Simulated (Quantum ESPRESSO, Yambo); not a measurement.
# RbCl (Fm-3m): Bethe-Salpeter spectra with Yambo, part 3 of 3

Aim: follow the lowest exciton of RbCl (Fm-3m) as the mesh is refined.

Quantum ESPRESSO 7.5 and Yambo 5.3.0; PBE and many-body steps on it, plane waves. Known limits of the many-body steps: not at the basis limit; no spin-orbit coupling in some runs; bindings not settled in the k mesh.

So far. Step 7 (Excitons): The lowest state lies at 6.585 eV, 1.174 eV under the direct gap. Step 8 (Empty states on the mesh, 6×6×6 mesh, 48 bands): On this mesh the gap is 4.958 eV.

### Step 10. k mesh (6×6×6)

This step: Bethe-Salpeter equation on PBE with a scissors shift with spin-orbit coupling, plane waves, norm-conserving pseudopotentials.

The input, bse5.in:

```
optics
bss
bse
em1s
dipoles
rim_cut
RandQpts= 1000000
RandGvec= 1 RL
Chimod= "HARTREE"
BSKmod= "SEX"
BSEmod= "resonant"
BSSmod= "d"
BSENGexx= 20 Ry
BSENGBlk= 4 Ry
% BSEQptR
 1 | 1 |
%
% BSEBands
 13 | 18 |
%
% BEnRange
 0 | 10 | eV
%
% BDmRange
 0.1 | 0.1 | eV
%
BEnSteps= 101
% BLongDir
 1 | 0 | 0 |
%
% BndsRnXs
 3 | 48 |
%
NGsBlkXs= 4 Ry
% LongDrXs
 1 | 1 | 1 |
%
% KfnQP_E
 2.801 | 1.0 | 1.0 |
%
WRbsWF
FFTGvecs= 30 Ry
```

Run with:

```
$ OMP_NUM_THREADS=2 mpirun -n 4 yambo -F bse5.in -J bse5 -C bse5 > bse5.log
```

The log of the run:

```text
 Yambo, version 5.3.0

 [02] CORE Variables Setup
 =========================

  [... cell, symmetries and grids as in the set-up ...]

  [02.05] Energies & Occupations
  ==============================

  [X] === General ===
  [X] Electronic Temperature                        :  0.000000  0.000000 [eV K]
  [X] Bosonic    Temperature                        :  0.000000  0.000000 [eV K]
  [X] Finite Temperature mode                       : no
  [X] El. density                                   :  0.22475E+24 [cm-3]
  [X] Fermi Level                                   :  1.106004 [eV]

  [X] === Gaps and Widths ===
  [X] Conduction Band Min                           :  4.958438 [eV]
  [X] Valence Band Max                              :  0.000000 [eV]
  [X] Filled Bands                                  :  16
  [X] Empty Bands                                   :   17   48
  [X] Direct Gap                                    :  4.958438 [eV]
  [X] Direct Gap localized at k                     :  1
  [X] Indirect Gap                                  :  4.958438 [eV]
  [X] Indirect Gap between kpts                     :  1  1
  [X] Last valence band width                       :  0.346788 [eV]
  [X] 1st conduction band width                     :  2.742181 [eV]

 [03] Transferred momenta grid and indexing
 ==========================================

 [BZ sampling] Q-grid is User defined and/or read from the database

 IBZ Q-points                                      :  16
 BZ  Q-points                                      :  216

 K/Q-points units:
 rlu = crystal or reduced units; cc = cartesian coordinates; iku = interal k-units

 Q [ 1]         [rlu]:  0.000000  0.000000  0.000000
 Q [ 2]         [rlu]: -0.12525E-17 -0.12525E-17  0.16667
[...]
X matrix size                                    :   65
  X band range                                     :    3   48
  X e/h energy range                               : -1.000000 -1.000000 [eV]
  X Time ordering                                  : T
  X Hxc Kernel                                     : HARTREE
  X Drude frequency                                :  0.000000  0.000000
  X poles                                          :  100.0000 [o/o]
  RL vectors in the sum                            :  1411
  [r,Vnl] included                                 : yes
  Field direction                                  :  0.577350E-5  0.577350E-5  0.577350E-5
  BZ energy Double Grid                            : no
  BZ energy DbGd points                            : 0
  BZ Q point size factor                           : -1.000000
  X Optical Averaged directions                    : none

 [08] Bethe Salpeter Equation driver
 ===================================

  [08.01] Bethe Salpeter Equation @q1
  ===================================

   [08.01.01] Transition pre-analysis @q1
   ======================================

   [08.01.02] Transition Groups build-up @q1
   =========================================

   [BSK] Transition groups (total):   32
   [BSK] Size (resonant):  1728
   [BSK]         (total):  1728
   [BSK] N. of matrices :  1

   [08.01.03] Loading Dipoles @q1
   ==============================

   [08.01.04] Independent Particles properties @q1
   ===============================================

   ==========================================================

   [BSE] Exchange components :   749
   [BSE] Correlation components :    65   385

    [08.01.05.01] Screened interaction header I/O
    =============================================

    [08.01.05.02] Main kernel loop
    ==============================

    [08.01.05.03] Wave-Function Phases
    ==================================

    [BSE] WF phases found       :  29.99132 [o/o]

   [08.01.06] BSE solver(s) @q1
   ============================

   [08.01.07] Diago Solver @q1
   ===========================

 [11] Game Over & Game summary
```

Numbers from this step:

| Property | Result |
| --- | --- |
| transitions in the window | 1728 |
| direct gap of the transition levels | 7.759 eV |
| lowest state | 6.877 eV |
| first strong exciton (over a fiftieth of the strongest listed) | 6.900 eV |
| binding of the lowest state below the direct gap | 0.8823 eV |
| Coulomb term of one mesh cell | 0.7566 eV |

The binding is 1.2 times the screened Coulomb term of one mesh cell (0.76 eV), so it is not shown settled.

The lowest state lies at 6.877 eV, 0.882 eV under the direct gap.

The ε₂ has structure finer than the step of the table below, so its rows give means over 0.5 eV, whole bins alone (the curve runs from 0 to 10 eV). Peaks (eV: height): BSE 6.90: 1.93, 7.60: 1.80, 8.20: 1.97, 9.60: 0.596; no electron-hole interaction 8.50: 1.20, 9.60: 2.30.

Field along x; broadening 0.1 eV; transition window only. Limits: finite bands, cutoff and mesh; exciton not shown settled in the k mesh. ε₂ against photon energy; means over each step:

| photon energy (eV) | BSE | no electron-hole interaction |
| --- | --- | --- |
| 0.5 | 0.00180 | 0.00117 |
| 1.0 | 0.00208 | 0.00131 |
| 1.5 | 0.00243 | 0.00147 |
| 2.0 | 0.00287 | 0.00168 |
| 2.5 | 0.00345 | 0.00192 |
| 3.0 | 0.00423 | 0.00223 |
| 3.5 | 0.00533 | 0.00262 |
| 4.0 | 0.00692 | 0.00312 |
| 4.5 | 0.00941 | 0.00379 |
| 5.0 | 0.0137 | 0.00472 |
| 5.5 | 0.0221 | 0.00604 |
| 6.0 | 0.0450 | 0.00807 |
| 6.5 | 0.224 | 0.0115 |
| 7.0 | 0.988 | 0.0188 |
| 7.5 | 1.28 | 0.0630 |
| 8.0 | 1.10 | 0.130 |
| 8.5 | 1.27 | 0.701 |
| 9.0 | 0.457 | 0.471 |
| 9.5 | 0.455 | 1.62 |

The window of bands is narrower than in the first exciton run, so this row is not like for like with it.

### Step 11. Empty states on the mesh, 8×8×8 mesh, 48 bands

This step: Quantum ESPRESSO 7.5; DFT, PBE with spin-orbit coupling, plane waves, norm-conserving pseudopotentials.

The input, pw.in:

```
&control
  calculation = 'nscf'
  prefix = 'x'
  outdir = 'o'
  pseudo_dir = 'pseudo'
/
&system
  ibrav = 0
  nat = 2
  ntyp = 2
  ecutwfc = 50.0
  nbnd = 48
  force_symmorphic = .true.
  noncolin = .true.
  lspinorb = .true.
/
&electrons
  conv_thr = 1e-9
  electron_maxstep = 80
  diago_full_acc = .true.
  diago_thr_init = 5e-6
/
ATOMIC_SPECIES
  Rb 85.468 Rb.upf
  Cl 35.45 Cl.upf
CELL_PARAMETERS angstrom
  0.0000000000 3.2895000000 3.2895000000
  3.2895000000 0.0000000000 3.2895000000
  3.2895000000 3.2895000000 -0.0000000000
ATOMIC_POSITIONS crystal
  Rb 0.0000000000 0.0000000000 0.0000000000
  Cl 0.5000000000 0.5000000000 0.5000000000
K_POINTS automatic
  8 8 8 0 0 0
```

Run with:

```
$ OMP_NUM_THREADS=1 mpirun -n 8 pw.x -nk 4 -in pw.in > pw.out
```

The log of the run:

```text
[banner, memory and clock lines left out]
Program PWSCF v.7.5 starts

     Atomic positions and unit cell read from directory:
     o/x.save/

     Message from routine setup:
     using ibrav=0 with symmetry is DISCOURAGED, use correct ibrav instead

     bravais-lattice index     =            0
     lattice parameter (alat)  =       8.7911  a.u.
     unit-cell volume          =     480.4147 (a.u.)^3
     number of atoms/cell      =            2
     number of atomic types    =            2
     number of electrons       =        16.00
[...]
6.0644   6.0644   9.0424   9.0424   9.0424   9.0424   9.0559   9.0559
[...]
k = 0.0884 0.0884-0.0884 (  2830 PWs)   bands (ev):

[...]
k = 0.1768 0.1768-0.1768 (  2872 PWs)   bands (ev):

[...]
15.6793  15.6793  15.7232  15.7232  17.1820  17.1820  17.2531  17.2531
    17.7922  17.7922  20.7058  20.7058  20.8096  20.8096  20.8460  20.8460

          k = 0.2652 0.2652-0.2652 (  2869 PWs)   bands (ev):

     [... further k-points ...]

     highest occupied, lowest unoccupied level (ev):     1.1060    6.0644

     XML data file, pseudopotentials, collected wavefunctions
```

It took 10 s on 8 MPI ranks; peak memory 0.53 GiB; 79 s of CPU time.

This step gave:

```yaml
gap: 4.958 eV
k_of_the_valence_top: 0, 0, 0
k_of_the_conduction_bottom: 0, 0, 0
least_direct_gap: 4.958 eV
k_points_computed: 29
lowest_point_of_the_top_converged_band_above_the_valence_top: 19.08 eV
```

On this mesh the gap is 4.958 eV.

### Step 12. Conversion and set-up

This step: Yambo 5.3.0; conversion and set-up on PBE with spin-orbit coupling, plane waves, norm-conserving pseudopotentials.

Run with:

```
$ (cd o/x.save; p2y > p2y.log; mv SAVE ../..); yambo > setup.log
```

The log of the run:

```text
 Yambo, version 5.3.0

 [02] CORE Variables Setup
 =========================

  [02.01] Unit cells
  ==================

  Cell kind             :  FCC
  Atoms in the cell     :  Rb  Cl
  number of Rb atoms    :  1
  number of Cl atoms    :  1

  List of atomic masses
  Mass of Rb    :  85.46800
  Mass of Cl    :  35.45000

  List of atomic coordinates    : [cc]
  Rb1       :  0.000000  0.000000  0.000000  order 1
  Cl1       :  6.216254  6.216254  6.216254  order 2

  Alat factors          :  6.216254  6.216254  6.216254 [a.u.]
  Direct lattice volume :  480.4147 [a.u.]
[...]
Q [ 1]         [rlu]:  0.000000  0.000000  0.000000
 Q [ 2]         [rlu]: -0.41871E-17 -0.41871E-17  0.12500
 Q [ 3]         [rlu]: -0.83742E-17 -0.83742E-17  0.25000
[...]
Q [ 8]         [rlu]:  0.47137E-16  0.12500      0.37500
 Q [ 9]         [rlu]: -0.55969E-16  0.12500      0.50000
 Q [10]         [rlu]:  0.71668E-16  0.12500     -0.37500
     [... 17 further rows ...]
 Q [28]         [rlu]:  0.125000 -0.500000 -0.375000
 Q [29]         [rlu]:  0.250000 -0.500000 -0.250000

  [03.01] X indexes
  =================

   [03.01.01] Sigma indexes
   ========================

 [06] Game Over & Game summary
```

### Step 13. k mesh (8×8×8)

This step: Bethe-Salpeter equation on PBE with a scissors shift with spin-orbit coupling, plane waves, norm-conserving pseudopotentials.

bse7.in is the same as bse5.in of step 10.

Run with:

```
$ OMP_NUM_THREADS=2 mpirun -n 4 yambo -F bse7.in -J bse7 -C bse7 > bse7.log
```

The log of the run:

```text
 Yambo, version 5.3.0

 [02] CORE Variables Setup
 =========================

  [... cell, symmetries and grids as in the set-up ...]

  [02.05] Energies & Occupations
  ==============================

  [X] === General ===
  [X] Electronic Temperature                        :  0.000000  0.000000 [eV K]
  [X] Bosonic    Temperature                        :  0.000000  0.000000 [eV K]
  [X] Finite Temperature mode                       : no
  [X] El. density                                   :  0.22475E+24 [cm-3]
  [X] Fermi Level                                   :  1.106004 [eV]

  [X] === Gaps and Widths ===
  [X] Conduction Band Min                           :  4.958438 [eV]
  [X] Valence Band Max                              :  0.000000 [eV]
  [X] Filled Bands                                  :  16
  [X] Empty Bands                                   :   17   48
  [X] Direct Gap                                    :  4.958438 [eV]
  [X] Direct Gap localized at k                     :  1
  [X] Indirect Gap                                  :  4.958438 [eV]
  [X] Indirect Gap between kpts                     :  1  1
  [X] Last valence band width                       :  0.346788 [eV]
  [X] 1st conduction band width                     :  2.742181 [eV]

 [03] Transferred momenta grid and indexing
 ==========================================

 [BZ sampling] Q-grid is User defined and/or read from the database

 IBZ Q-points                                      :  29
 BZ  Q-points                                      :   512

 K/Q-points units:
 rlu = crystal or reduced units; cc = cartesian coordinates; iku = interal k-units

 Q [ 1]         [rlu]:  0.000000  0.000000  0.000000
 Q [ 2]         [rlu]: -0.41871E-17 -0.41871E-17  0.12500
[...]
X matrix size                                    :   65
  X band range                                     :    3   48
  X e/h energy range                               : -1.000000 -1.000000 [eV]
  X Time ordering                                  : T
  X Hxc Kernel                                     : HARTREE
  X Drude frequency                                :  0.000000  0.000000
  X poles                                          :  100.0000 [o/o]
  RL vectors in the sum                            :  1411
  [r,Vnl] included                                 : yes
  Field direction                                  :  0.577350E-5  0.577350E-5  0.577350E-5
  BZ energy Double Grid                            : no
  BZ energy DbGd points                            : 0
  BZ Q point size factor                           : -1.000000
  X Optical Averaged directions                    : none

 [08] Bethe Salpeter Equation driver
 ===================================

  [08.01] Bethe Salpeter Equation @q1
  ===================================

   [08.01.01] Transition pre-analysis @q1
   ======================================

   [08.01.02] Transition Groups build-up @q1
   =========================================

   [BSK] Transition groups (total):   58
   [BSK] Size (resonant):   4096
   [BSK]         (total):   4096
   [BSK] N. of matrices :  1

   [08.01.03] Loading Dipoles @q1
   ==============================

   [08.01.04] Independent Particles properties @q1
   ===============================================

   ==========================================================

   [BSE] Exchange components :   749
   [BSE] Correlation components :    65   385

    [08.01.05.01] Screened interaction header I/O
    =============================================

    [08.01.05.02] Main kernel loop
    ==============================

    [08.01.05.03] Wave-Function Phases
    ==================================

    [BSE] WF phases found       :  38.19444 [o/o]

   [08.01.06] BSE solver(s) @q1
   ============================

   [08.01.07] Diago Solver @q1
   ===========================

 [11] Game Over & Game summary
```

This step gave:

- transitions in the window: 4096
- direct gap of the transition levels: 7.759 eV
- lowest state: 6.918 eV
- first strong exciton (over a fiftieth of the strongest listed): 6.945 eV
- binding of the lowest state below the direct gap: 0.8418 eV
- Coulomb term of one mesh cell: 0.5674 eV

The binding is 1.5 times the screened Coulomb term of one mesh cell (0.57 eV), so it is not shown settled.

The lowest state lies at 6.918 eV, 0.842 eV under the direct gap.

The window of bands is narrower than in the first exciton run, so this row is not like for like with it.

### Step 14. Spectrum in a wider window

The input, bse8.in:

```
optics
bss
bse
em1s
dipoles
rim_cut
RandQpts= 1000000
RandGvec= 1 RL
Chimod= "HARTREE"
BSKmod= "SEX"
BSEmod= "resonant"
BSSmod= "h"
BSENGexx= 20 Ry
BSENGBlk= 4 Ry
% BSEQptR
 1 | 1 |
%
% BSEBands
 13 | 22 |
%
% BEnRange
 0 | 13 | eV
%
% BDmRange
 0.1 | 0.1 | eV
%
BEnSteps= 131
% BLongDir
 1 | 0 | 0 |
%
% BndsRnXs
 3 | 48 |
%
NGsBlkXs= 4 Ry
% LongDrXs
 1 | 1 | 1 |
%
% KfnQP_E
 2.801 | 1.0 | 1.0 |
%
BSHayTrs= -0.02
FFTGvecs= 30 Ry
```

Run with:

```
$ OMP_NUM_THREADS=2 mpirun -n 4 yambo -F bse8.in -J bse8,bse7_W -C bse8 > bse8.log
```

The log of the run:

```text
 Yambo, version 5.3.0

 [02] CORE Variables Setup
 =========================

  [... cell, symmetries and grids as in the set-up ...]

  [02.05] Energies & Occupations
  ==============================

  [X] === General ===
  [X] Electronic Temperature                        :  0.000000  0.000000 [eV K]
  [X] Bosonic    Temperature                        :  0.000000  0.000000 [eV K]
  [X] Finite Temperature mode                       : no
  [X] El. density                                   :  0.22475E+24 [cm-3]
[...]
[BSE] WF phases found       :  38.46264 [o/o]

   [08.01.06] BSE solver(s) @q1
   ============================

   [08.01.07] Haydock Solver in the optics basis @q1 using the hermitian scheme
   ============================================================================

   Accuracy (requested)      : -0.020000 [o/o]

   [WARNING] [EPS_extend] Possible inaccuracy in the EPS prolungation

   [WARNING] [EPS_extend] Possible inaccuracy in the EPS prolungation

   [WARNING] [EPS_extend] Possible inaccuracy in the EPS prolungation

   [WARNING] [EPS_extend] Possible inaccuracy in the EPS prolungation
   Iterations                :   48

 [11] Game Over & Game summary
```

Numbers from this step:

- transitions in the window: 12288
- direct gap of the transition levels: 7.759 eV

### Step 15. The runs together

| run | mesh | transitions | broadening (eV) | direct gap (eV) | lowest state (eV) | binding (eV) | mesh cell's term (eV) | tallest peak (eV) | height |
| --- | --- | --- | --- | --- | --- | --- | --- | --- | --- |
| excitons | 4×4×4 | 768 | 0.1 | 7.759 | 6.585 | 1.174 | 1.134 | 7.70 | 3.50 |
| k mesh (6×6×6) | 6×6×6 | 1728 | 0.1 | 7.759 | 6.877 | 0.882 | 0.757 | 8.20 | 1.97 |
| k mesh (8×8×8) | 8×8×8 | 4096 | 0.1 | 7.759 | 6.918 | 0.842 | 0.567 | 8.00 | 2.46 |
| spectrum in a wider window | 8×8×8 | 12288 | 0.1 | 7.759 | - | - | - | 7.90 | 4.10 |

### Step 16. Results

| Property | Result |
| --- | --- |
| excitons | lowest state 6.585 eV (not settled in the k mesh) |
| k mesh (6×6×6) | lowest state 6.877 eV (not settled in the k mesh) |
| k mesh (8×8×8) | lowest state 6.918 eV (not settled in the k mesh) |
| spectrum in a wider window | tallest peak 7.9 eV |

On the 4×4×4 mesh the lowest exciton lies at 6.585 eV, 1.174 eV below the direct gap; one cell of the mesh carries a screened Coulomb term of 1.13 eV, so this binding is not shown settled. That state is dark or weak; the first strong one lies at 6.610 eV. Bindings below are those of the lowest state. Between the two densest meshes the binding falls by 0.21 of the fall in the mesh cell's term (the screened Coulomb energy of a charge repeated on the supercell that the mesh stands for), so it has nearly stopped following the mesh. k mesh (6×6×6), against «excitons (4×4×4)»: the lowest state moves by +0.292 eV (keys changed: BSEBands, the mesh and the band window). k mesh (8×8×8), against «k mesh (6×6×6)»: the lowest state moves by +0.040 eV. Spectrum in a wider window, against «k mesh (8×8×8)»: the tallest peak goes from 8.00 eV to 7.90 eV (keys changed: BSEBands, BSSmod, BEnRange, BSHayTrs, BEnSteps and the band window). Lines within a few meV of each other can be one level split by numerical noise, or distinct levels. Screening is static and electronic alone, and only transitions inside the band window count.

[Paths, hosts, dates, memory and timing lines, banners, echoed tables and standing remarks are left out of the program output.]

[Logs are printed without paths, hosts, clocks, repeated set-up lines and the standing remarks that a program may print on its own settings, such as how far it seeks lower states.]

[Runs of the session that timed out or met a known fault of the program may be left out.]

[Hosts, paths, dates, database ids (printed as entryN), source tags and the programs' standing remarks are cut or masked in the printed files.]
